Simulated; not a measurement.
**Meshes and cutoff for the phonons of BaO (Fm-3m)**

How do the frequencies of BaO (Fm-3m) move with q mesh, k mesh and cutoff?

Method: DFT LDA, scalar-relativistic, plane waves, PAW.

The database entry behind the starting cell differs from later determinations by our own check (about 0.7 % short), so it need not match the best structure at ambient conditions.

## (1) Starting point

It takes space group Fm-3m (No. 225, cubic). Conventional cell: a = 5.434 Å, b = 5.434 Å, c = 5.434 Å, α = 90.00°, β = 90.00°, γ = 90.00°. Nearest to Ba lie 6 O at 2.72 Å. Nearest to O lie 6 Ba at 2.72 Å. Farther neighbours and most contacts between anions are not listed.

## (2) Relaxing to small forces for the phonons

Phonons need a cell at rest on their own settings, so the relaxation is repeated with tight tolerances on forces and stress on the k mesh and occupations of the first response run.

input.yaml

```yaml
crystal:
  lattice:
    - [0.0, 2.7170090071, 2.7170090071]
    - [2.7170090071, 0.0, 2.7170090071]
    - [2.7170090071, 2.7170090071, 0.0]
  atoms:
    - { symbol: Ba, position: [0.0, 0.0, 0.0] }
    - { symbol: O, position: [0.5, 0.5, 0.5] }
kpoints:
  mp_grid: { grid: [8, 8, 8] }
hamiltonian:
  xc: lda
scf:
  occupations: { method: fixed }
output:
  forces: true
  stress: true
  eigenvalues: true
relax:
  adjacent_minimum: "off"
  f_tol: 0.001
  max_steps: 60
  cell: { stress_tol: 0.01 }
```

On the command line:

```console
$ dft run input.yaml --threads 4 --pin off --max-ram 7168MiB --backend cpu --events-out ev --progress --plain --runs-dir out
```

Numbers of over 12 decimals in the logs are rounded to 6 here.

The log of the run:

```text
Engine: dft, aarch64-unknown-linux-gnu
Pseudopotentials: kind: paw
Pseudopotential: Ba, paw, valence charge 10, recommended cutoff 420 eV (normal), Ba.paw
Pseudopotential: O, paw, valence charge 6, recommended cutoff 420 eV (normal), O.paw
Functional definition: SPW92
  exchange = slater_x
  correlation = pw_c
Crystal: 2 atoms, lattice volume = 40.115 Å³
Basis set: ecut = 420 eV, 749 PW (Γ)
[...]
--- Relaxed structure (1 steps of the walk, 1 accepted, 1 SCFs on fresh bases) ---
  F+E_penalty+E_count = -6337.60157951 eV   max|allowed force component| = 8.447e-30 eV/Å   (the final SCF, on the basis selected at the relaxed cell)
  cell:  # Å, volume = 40.1147 Å³
    - [0.0, 2.7170090071, 2.7170090071]
    - [2.7170090071, 0.0, 2.7170090071]
    - [2.7170090071, 2.7170090071, 0.0]
  atoms:
    - { symbol: Ba, position: [0.0, 0.0, 0.0] }
    - { symbol: O, position: [0.5, 0.5, 0.5] }
[key lines of the parts left out:]
SCF converged after 7 iterations
Free energy (F): -6337.601580 eV
Fermi energy:    9.014995 eV
P = ⅓ Tr σ = -0.0065 GPa (-0.065 kbar)
```

The job ended after 0.99 s (4 threads of Arm Neoverse V1, shared host; peak memory 0.24 GiB; 3 s of CPU time).

Little changed from the start: no atom moved by 0.005 Å and no cell edge by 0.1 %.

Numbers from this step:

| Property | Result |
| --- | --- |
| pressure | -0.006465 GPa |
| gap on the k-mesh | 1.685 eV |
| volume per atom | 20.06 Å³ |
| direct gap on mesh | 1.685 eV |

The forces vanish by symmetry and the pressure is -0.006 GPa, within the tolerances set. The cell now holds 20.06 Å³/atom.

## (3) Phonons on a q mesh

Stability and thermal properties need the whole zone. Linear response on a 4×4×4 q mesh gives force constants as far as a supercell of that size would, and the tensors from the zone-centre run are typed in so that the long-range dipole term is interpolated apart.

input.yaml, the sections that differ from step 2:

```yaml
output:
  eigenvalues: true
phonons:
  method: dfpt
  qmesh: [4, 4, 4]
  temperatures: { t_max: 1000, t_step: 50 }
  qpath:
    path:
      - [[0.0, 0.0, 0.0], [0.5, 0.0, 0.5], [0.625, 0.25, 0.625]]
      - [[0.375, 0.375, 0.75], [0.0, 0.0, 0.0], [0.5, 0.5, 0.5], [0.5, 0.25, 0.75], [0.5, 0.0, 0.5]]
    npoints: 10
  non_analytic_term:
    high_frequency_dielectric_tensor: [[4.2809, 0.0, 0.0], [0.0, 4.2809, 0.0], [0.0, 0.0, 4.2809]]
    born_effective_charges:
      - { species: Ba, tensor: [[2.7982, 0.0, 0.0], [0.0, 2.7982, 0.0], [0.0, 0.0, 2.7982]] }
      - { species: O, tensor: [[-2.7982, 0.0, 0.0], [0.0, -2.7982, 0.0], [0.0, 0.0, -2.7982]] }
    source: "zone-centre run at this cell"
# crystal, kpoints, hamiltonian, scf: as in step 2
# relax: removed
```

The log of the run:

```text
[...]
Crystal: 2 atoms, lattice volume = 40.115 Å³
Basis set: ecut = 420 eV, 749 PW (Γ), exchange–correlation on 54×54×54 points (8 copies of the dense FFT grid, shifted against one another)
Bands: 12, of which v1, the nominal top of the filled ones, is band 8 counted from 1 (7 counted from 0)
Symmetry: 48 space group operations
k-points: 29 of 512
[...]
SCF iter   1: F=—  HF=-6337.621841 eV  |F-HF|=—  |Δ(HF+E_count)|=         —  Δρ=1.45e-2  dr2=9.06e-2  ethr=1.77e-3  ⟨swp⟩=4.8  Hψ=2065  notcnv=0  defer=48
[...]
SCF iter   9: F=-6337.601580 eV  HF=-6337.601580 eV  |F-HF|=0.00e0  |Δ(HF+E_count)|=  1.82e-12  Δρ=1.90e-8  dr2=1.40e-13  ethr=1.00e-12  ⟨swp⟩=8.6  Hψ=2643  notcnv=0
SCF 1 converged in 9 iterations: F = -6337.601580 eV  dr2 = 1.40e-13
[...]
NSCF: frozen V_eff on 29 k-points
[...]
DFPT response loops at q = (0, 0, 0) (fractional): preconditioner auto → none (the input reference at scf.mixing.eps_inf says where Resta's filter doesn't serve); β = 0.50; Broyden in place of MSR1
[...]
SCF converged after 9 iterations
Free energy (F): -6337.601580 eV
[...]
Internal energy: -6337.601580 eV  (E = F + TS)
E sigma→0 (E₀):  -6337.601580 eV
Fermi energy:    9.014996 eV
[...]
--- Band table (eV; the first three rows and the last of 29) ---
  k-point 0: bands = [... 4 lower, -1.0844, 8.3717, 8.3717, 8.3717, 12.6120, 13.6469, 13.6469, 13.6469]
  k-point 1: bands = [... 4 lower, -1.1050, 8.0343, 8.1710, 8.1710, 13.2287, 13.4451, 13.9282, 13.9282]
  k-point 2: bands = [... 4 lower, -1.1536, 7.4052, 7.7427, 7.7427, 13.2379, 14.7045, 14.7045, 14.8917]
  k-point 28: bands = [... 4 lower, -1.1424, 7.3782, 8.7447, 8.7447, 13.3937, 13.3937, 16.1633, 18.4343]
--- Phonons (Γ-DFPT): 2 representative perturbations + reference (Σ response iterations 6) ---
  ASR residual: 2.237e-5 → 0.000e0 eV/Å²; symmetrization residual: 5.087e-7 eV/Å²
  ASR residual per site (eV/Å²): 5.64e-7 2.24e-5
  Γ frequencies (cm⁻¹): 0.00 0.00 0.00 85.94 85.94 85.94
--- Phonons (arbitrary-q DFPT): 8 irreducible q on the 4×4×4 mesh ---
  q = [0.0000, 0.0000, 0.0000] (star 1, of the zone-centre solve; hermiticity 2.61e-6, symmetrization 2.17e-12): 0.00 0.00 0.00 85.94 85.94 85.94
  q = [0.0000, 0.0000, 0.2500] (star 8, 2 solved perturbations on 288 of 512 k-point pairs; hermiticity 1.42e-7, symmetrization 2.07e-13): 47.03 47.03 111.49 170.61 170.61 398.46
[...]
q = [0.0000, 0.2500, 0.2500] (star 6, 4 solved perturbations in 528 linear systems a pass and spin channel, the states on 164 of 512 k-point pairs; hermiticity 9.09e-8, symmetrization 8.18e-14): 58.31 58.31 114.76 129.16 129.16 337.85
[...]
sum rule: each row above includes the acoustic sum rule's correction from the zone centre's row sums; it moved no ω² by more than (0.62 cm⁻¹)²
  mesh force constants: q→R imaginary residual 9.25e-19; ASR residual 2.237e-5 → 0.000e0 eV/Å²; symmetrization residual 2.665e-15 eV/Å²
  interpolated dispersion: 63 rows × 6 modes
  density of states and harmonic sums: on the 20×20×20 q-mesh, interpolated from the force constants of a 4×4×4 supercell (with the dipole–dipole term of supplied tensors)
  largest difference from the sums on the solved wave vectors: F 8.32e-3 eV, S 1.24e-5 and C_V 3.97e-6 eV/K
  zero-point energy: 0.058811 eV/cell   skipped modes (ω ≤ 0): 3   left out of the sums: 6.25e-5 of the cell's modes: C_V's classical limit lies that fraction below 3 k_B per atom; for a crystal, a wire or a layer, F and S can be off by more, and a phonons.interpolated_qmesh denser along its periods is the remedy for the sampling
```

Elapsed: 62 s, on 4 threads; peak memory 0.81 GiB; 4 min of CPU time.

In the SCF lines HF is the Harris–Foulkes energy and dr2 the Hartree energy of the density residual, in eV; the loop may stop once dr2 is under the threshold and the program's other checks hold. Hψ counts applications of the Hamiltonian.

This step gave:

```yaml
sum_rule_residual_before_enforcement: 2.24e-5 eV/Å²
lowest_frequency_on_the_path: 0 cm⁻¹
point_group: m-3m
highest_frequency_on_the_path_or_at_a_solved_wavevector: 404.9 cm⁻¹
mean_frequency: 158.1 cm⁻¹
debye_temperature_second_moment: 337 K
logarithmic_mean_frequency: 135.6 cm⁻¹
highest_optical_mode_at_the_zone_centre_no_lo_to_term: 85.94 cm⁻¹
lowest_optical_zone_centre_mode: 85.94 cm⁻¹
lowest_mode_on_the_q_mesh_acoustic_modes_at_gamma_apart: 47.03 cm⁻¹
zero_point_energy_per_atom: 29.41 meV
heat_capacity_at_300_k: 23.49 J/(mol atoms K)
vibrational_entropy_at_300_k: 36.42 J/(mol atoms K)
```

Frequencies (cm⁻¹) solved at each irreducible wavevector; negative means imaginary. Frequencies by wavevector, by row:

```
q in reciprocal lattice units  star  mode 1  mode 2  mode 3  mode 4  mode 5  mode 6
                        0 0 0     1       0       0       0    85.9    85.9    85.9
                     0 0 0.25     8      47      47   111.5   170.6   170.6   398.5
                     0 0 -0.5     4    61.9    61.9   162.5   221.6   221.6   389.5
                  0 0.25 0.25     6    58.3    58.3   114.8   129.2   129.2   337.9
                  0 0.25 -0.5    24    73.8    93.1   138.5   176.9   187.1   304.2
                 0 0.25 -0.25    12    61.7    92.5   135.4   163.7   207.5   353.8
                  0 -0.5 -0.5     3    72.2    72.2     118     118   131.6   155.1
              0.25 -0.5 -0.25     6    98.4   115.4   115.4   154.9   154.9   263.9
```

Interpolated from a 4×4×4 q mesh, with the LO-TO term (at Γ the limit along the path; where Γ stands inside the path, tables give the limit on arrival). Phonon branches along the path, in cm⁻¹:

```
    point  branch 1  branch 2  branch 3  branch 4  branch 5  branch 6
        Γ         0         0         0        86        86       405
  halfway        58        58       115       129       129       338
        X        72        72       118       118       132       155
  halfway        78        92       131       132       159       172
        U        78       116       125       166       168       259
jump to K        78       116       125       166       168       259
  halfway        51        71       120       157       189       378
        Γ         0         0         0        86        86       405
  halfway        47        47       112       171       171       398
        L        62        62       162       222       222       390
  halfway        73        92       146       192       200       335
        W        98       115       115       155       155       264
  halfway        90        91       130       138       160       205
        X        72        72       118       118       132       155
```

The phonon branches as a text plot (rows in cm⁻¹):

```
    396 |****                    *****************
    380 |                       *                 **
    363 |    **                *                    *
    346 |      *             **                      *
    329 |                   *                         *
    312 |                                              *
    295 |       *          *                            *
    278 |
    261 |        *        *                              ***
    245 |                *                                  *
    228 |                                       ***          *
    211 |         **    *    ***              **   ***
    194 |                  **   *            *       ***
    177 |           *  *                    *          **     *
    160 |            *************             ******    ********
    143 |               *   ***  ***       *  *      ***    ** *
    127 |   ****************   ** **      *  *          ** ******
    110 |  *   *     *  *****    *  *    *  *           *****
     93 |**  **        *     **      ****  *          ** ******
     76 |   *    ************  ** **      *        ******      **
     59 |  *   **            *****  *        ********
     42 |   ***                  ***     ****
     25 | **                        **  **
      8 |**                          ****
         Γ           X  U|K            Γ         L        W     X
```

Symmetry leaves 8 wavevectors to solve. The lowest mode among them, the acoustic zeros apart, lies at q = (0, 0, 0.25) and is real, 47.0 cm⁻¹.

## (4) Another q mesh, q mesh 2×2×2

The q mesh is changed to 2×2×2, to see how far the force constants must reach.

input.yaml: that of step 3 with these lines changed.

```diff
@@ -18,3 +18,3 @@
   method: dfpt
-  qmesh: [4, 4, 4]
+  qmesh: [2, 2, 2]
   temperatures: { t_max: 1000, t_step: 50 }
```

The log of the run:

```text
[...]
Crystal: 2 atoms, lattice volume = 40.115 Å³
Basis set: ecut = 420 eV, 749 PW (Γ), exchange–correlation on 54×54×54 points (8 copies of the dense FFT grid, shifted against one another)
Bands: 12, of which v1, the nominal top of the filled ones, is band 8 counted from 1 (7 counted from 0)
Symmetry: 48 space group operations
k-points: 29 of 512
[...]
SCF iter   1: F=—  HF=-6337.621841 eV  |F-HF|=—  |Δ(HF+E_count)|=         —  Δρ=1.45e-2  dr2=9.06e-2  ethr=1.77e-3  ⟨swp⟩=4.8  Hψ=2065  notcnv=0  defer=48
[...]
SCF iter   9: F=-6337.601580 eV  HF=-6337.601580 eV  |F-HF|=0.00e0  |Δ(HF+E_count)|=  1.82e-12  Δρ=1.90e-8  dr2=1.40e-13  ethr=1.00e-12  ⟨swp⟩=8.6  Hψ=2643  notcnv=0
SCF 1 converged in 9 iterations: F = -6337.601580 eV  dr2 = 1.40e-13
[...]
SCF converged after 9 iterations
Free energy (F): -6337.601580 eV
[...]
Internal energy: -6337.601580 eV  (E = F + TS)
E sigma→0 (E₀):  -6337.601580 eV
Fermi energy:    9.014996 eV
[...]
--- Band table (eV; the first three rows and the last of 29) ---
  k-point 0: bands = [... 4 lower, -1.0844, 8.3717, 8.3717, 8.3717, 12.6120, 13.6469, 13.6469, 13.6469]
  k-point 1: bands = [... 4 lower, -1.1050, 8.0343, 8.1710, 8.1710, 13.2287, 13.4451, 13.9282, 13.9282]
  k-point 2: bands = [... 4 lower, -1.1536, 7.4052, 7.7427, 7.7427, 13.2379, 14.7045, 14.7045, 14.8917]
  k-point 28: bands = [... 4 lower, -1.1424, 7.3782, 8.7447, 8.7447, 13.3937, 13.3937, 16.1633, 18.4343]
[...]
ASR residual: 2.237e-5 → 0.000e0 eV/Å²; symmetrization residual: 5.087e-7 eV/Å²
  ASR residual per site (eV/Å²): 5.64e-7 2.24e-5
  Γ frequencies (cm⁻¹): 0.00 0.00 0.00 85.94 85.94 85.94
--- Phonons (arbitrary-q DFPT): 3 irreducible q on the 2×2×2 mesh ---
[...]
interpolated dispersion: 63 rows × 6 modes
[...]
```

Wall time 11 s (4 threads); peak memory 0.39 GiB; 41 s of CPU time.

This step gave:

* mean frequency: 157.5 cm⁻¹
* Debye temperature (second moment): 334 K
* lowest mode on the q mesh (acoustic modes at Γ apart): 61.9 cm⁻¹
* zero-point energy per atom: 29.3 meV
* heat capacity at 300 K: 23.51 J/(mol atoms K)

Frequencies (cm⁻¹) solved at each irreducible wavevector; negative means imaginary. Frequencies by wavevector, by row:

```
q in reciprocal lattice units  star  mode 1  mode 2  mode 3  mode 4  mode 5  mode 6
                        0 0 0     1       0       0       0    85.9    85.9    85.9
                     0 0 -0.5     4    61.9    61.9   162.5   221.6   221.6   389.5
                  0 -0.5 -0.5     3    72.2    72.2     118     118   131.6   155.1
```

Interpolated from a 2×2×2 q mesh, rough between the solved points, with the LO-TO term (at Γ the limit along the path; where Γ stands inside the path, tables give the limit on arrival). Phonon branches along the path, in cm⁻¹:

```
    point  branch 1  branch 2  branch 3  branch 4  branch 5  branch 6
        Γ         0         0         0        86        86       405
  halfway        64        64       106       170       170       335
        X        72        72       118       118       132       155
  halfway        73        92       127       134       151       163
        U        71       114       127       149       189       223
jump to K        71       114       127       149       189       223
  halfway        46        75       118       161       205       373
        Γ         0         0         0        86        86       405
  halfway        48        48       113       167       167       398
        L        62        62       162       222       222       390
  halfway        70        91       144       187       207       317
        W        93       115       115       182       182       194
  halfway        87        92       132       149       159       170
        X        72        72       118       118       132       155
```

The phonon branches as a text plot (rows in cm⁻¹):

```
    396 |***                      ****************
    380 |   *                   **                **
    363 |    **                *                    *
    346 |                                            *
    329 |      *             **
    312 |                                             *
    295 |       *           *                          *
    278 |
    261 |        *         *                            *
    245 |
    228 |                 *  **                  ***
    211 |         **     * **  **              **  ****  *
    194 |                 *                  **      **** **
    177 |      *    *   **  **** *                     *******
    160 |    ** **   ***   *    * **        *  ******       *****
    143 |   *     **   ****      *         *  *      ***      *
    127 |  *     **************** ***     *  *          *  ******
    110 |      **    *  *** *    *  *    *  *           *****
     93 |**  **        *     ***     ****  *          ** ******
     76 |   *   ***********     * **      *        ******      **
     59 |  * ***           ***** *  *        *********
     42 |   *                   *****    ****
     25 | **                        **  **
      8 |*                           ****
         Γ           X  U|K            Γ         L        W     X
```

The mean frequency is 157.5 cm⁻¹, -0.6 cm⁻¹ against the base run.

On this path the spectrum ends at 405 cm⁻¹ (at Γ). No branch goes imaginary on this path.

## (5) Another q mesh, k-mesh 9×9×9, q mesh 3×3×3

The q mesh is changed to 3×3×3, to see how far the force constants must reach; the k mesh is 9×9×9, against 8×8×8 in the base run, so that the q mesh divides it.

input.yaml: that of step 4 with these lines changed.

```diff
@@ -9,3 +9,3 @@
 kpoints:
-  mp_grid: { grid: [8, 8, 8] }
+  mp_grid: { grid: [9, 9, 9] }
 hamiltonian:
@@ -18,3 +18,3 @@
   method: dfpt
-  qmesh: [2, 2, 2]
+  qmesh: [3, 3, 3]
   temperatures: { t_max: 1000, t_step: 50 }
```

The log of the run:

```text
[...]
Crystal: 2 atoms, lattice volume = 40.115 Å³
Basis set: ecut = 420 eV, 749 PW (Γ), exchange–correlation on 54×54×54 points (8 copies of the dense FFT grid, shifted against one another)
Bands: 12, of which v1, the nominal top of the filled ones, is band 8 counted from 1 (7 counted from 0)
Symmetry: 48 space group operations
k-points: 35 of 729
[...]
k-point 34: bands = [... 4 lower, -1.1641, 7.3916, 8.6161, 8.6924, 12.9381, 13.9963, 16.2477, 18.2098]
[...]
ASR residual: 6.744e-5 → 0.000e0 eV/Å²; symmetrization residual: 6.005e-7 eV/Å²
  ASR residual per site (eV/Å²): 1.23e-6 6.74e-5
  Γ frequencies (cm⁻¹): 0.00 0.00 0.00 85.98 85.98 85.98
--- Phonons (arbitrary-q DFPT): 4 irreducible q on the 3×3×3 mesh ---
[...]
interpolated dispersion: 63 rows × 6 modes
[...]
[key lines of the parts left out:]
SCF converged after 8 iterations
Free energy (F): -6337.601581 eV
Fermi energy:    8.977086 eV
```

It took 38 s on 4 threads; peak memory 0.73 GiB.

Frequencies (cm⁻¹) solved at each irreducible wavevector; negative means imaginary. Frequencies by wavevector, by row:

```
q in reciprocal lattice units  star  mode 1  mode 2  mode 3  mode 4  mode 5  mode 6
                        0 0 0     1       0       0       0      86      86      86
                   0 0 0.3333     8    55.1    55.1   138.5   198.3   198.3   394.3
              0 0.3333 0.3333     6      69      69   128.7   128.8   128.8   277.5
             0 0.3333 -0.3333    12    73.8   116.8   128.6   166.4   190.1   299.2
```

The mean frequency is 157.7 cm⁻¹, -0.4 cm⁻¹ against the base run, whose k mesh differs too.

[end of part 1 of 4]

[Logs are printed without paths, hosts, clocks, repeated set-up lines and the standing remarks that a program may print on its own settings, such as how far it seeks lower states.]

[Hosts, paths, dates, database ids (printed as entryN), source tags and the programs' standing remarks are cut or masked in the printed files.]
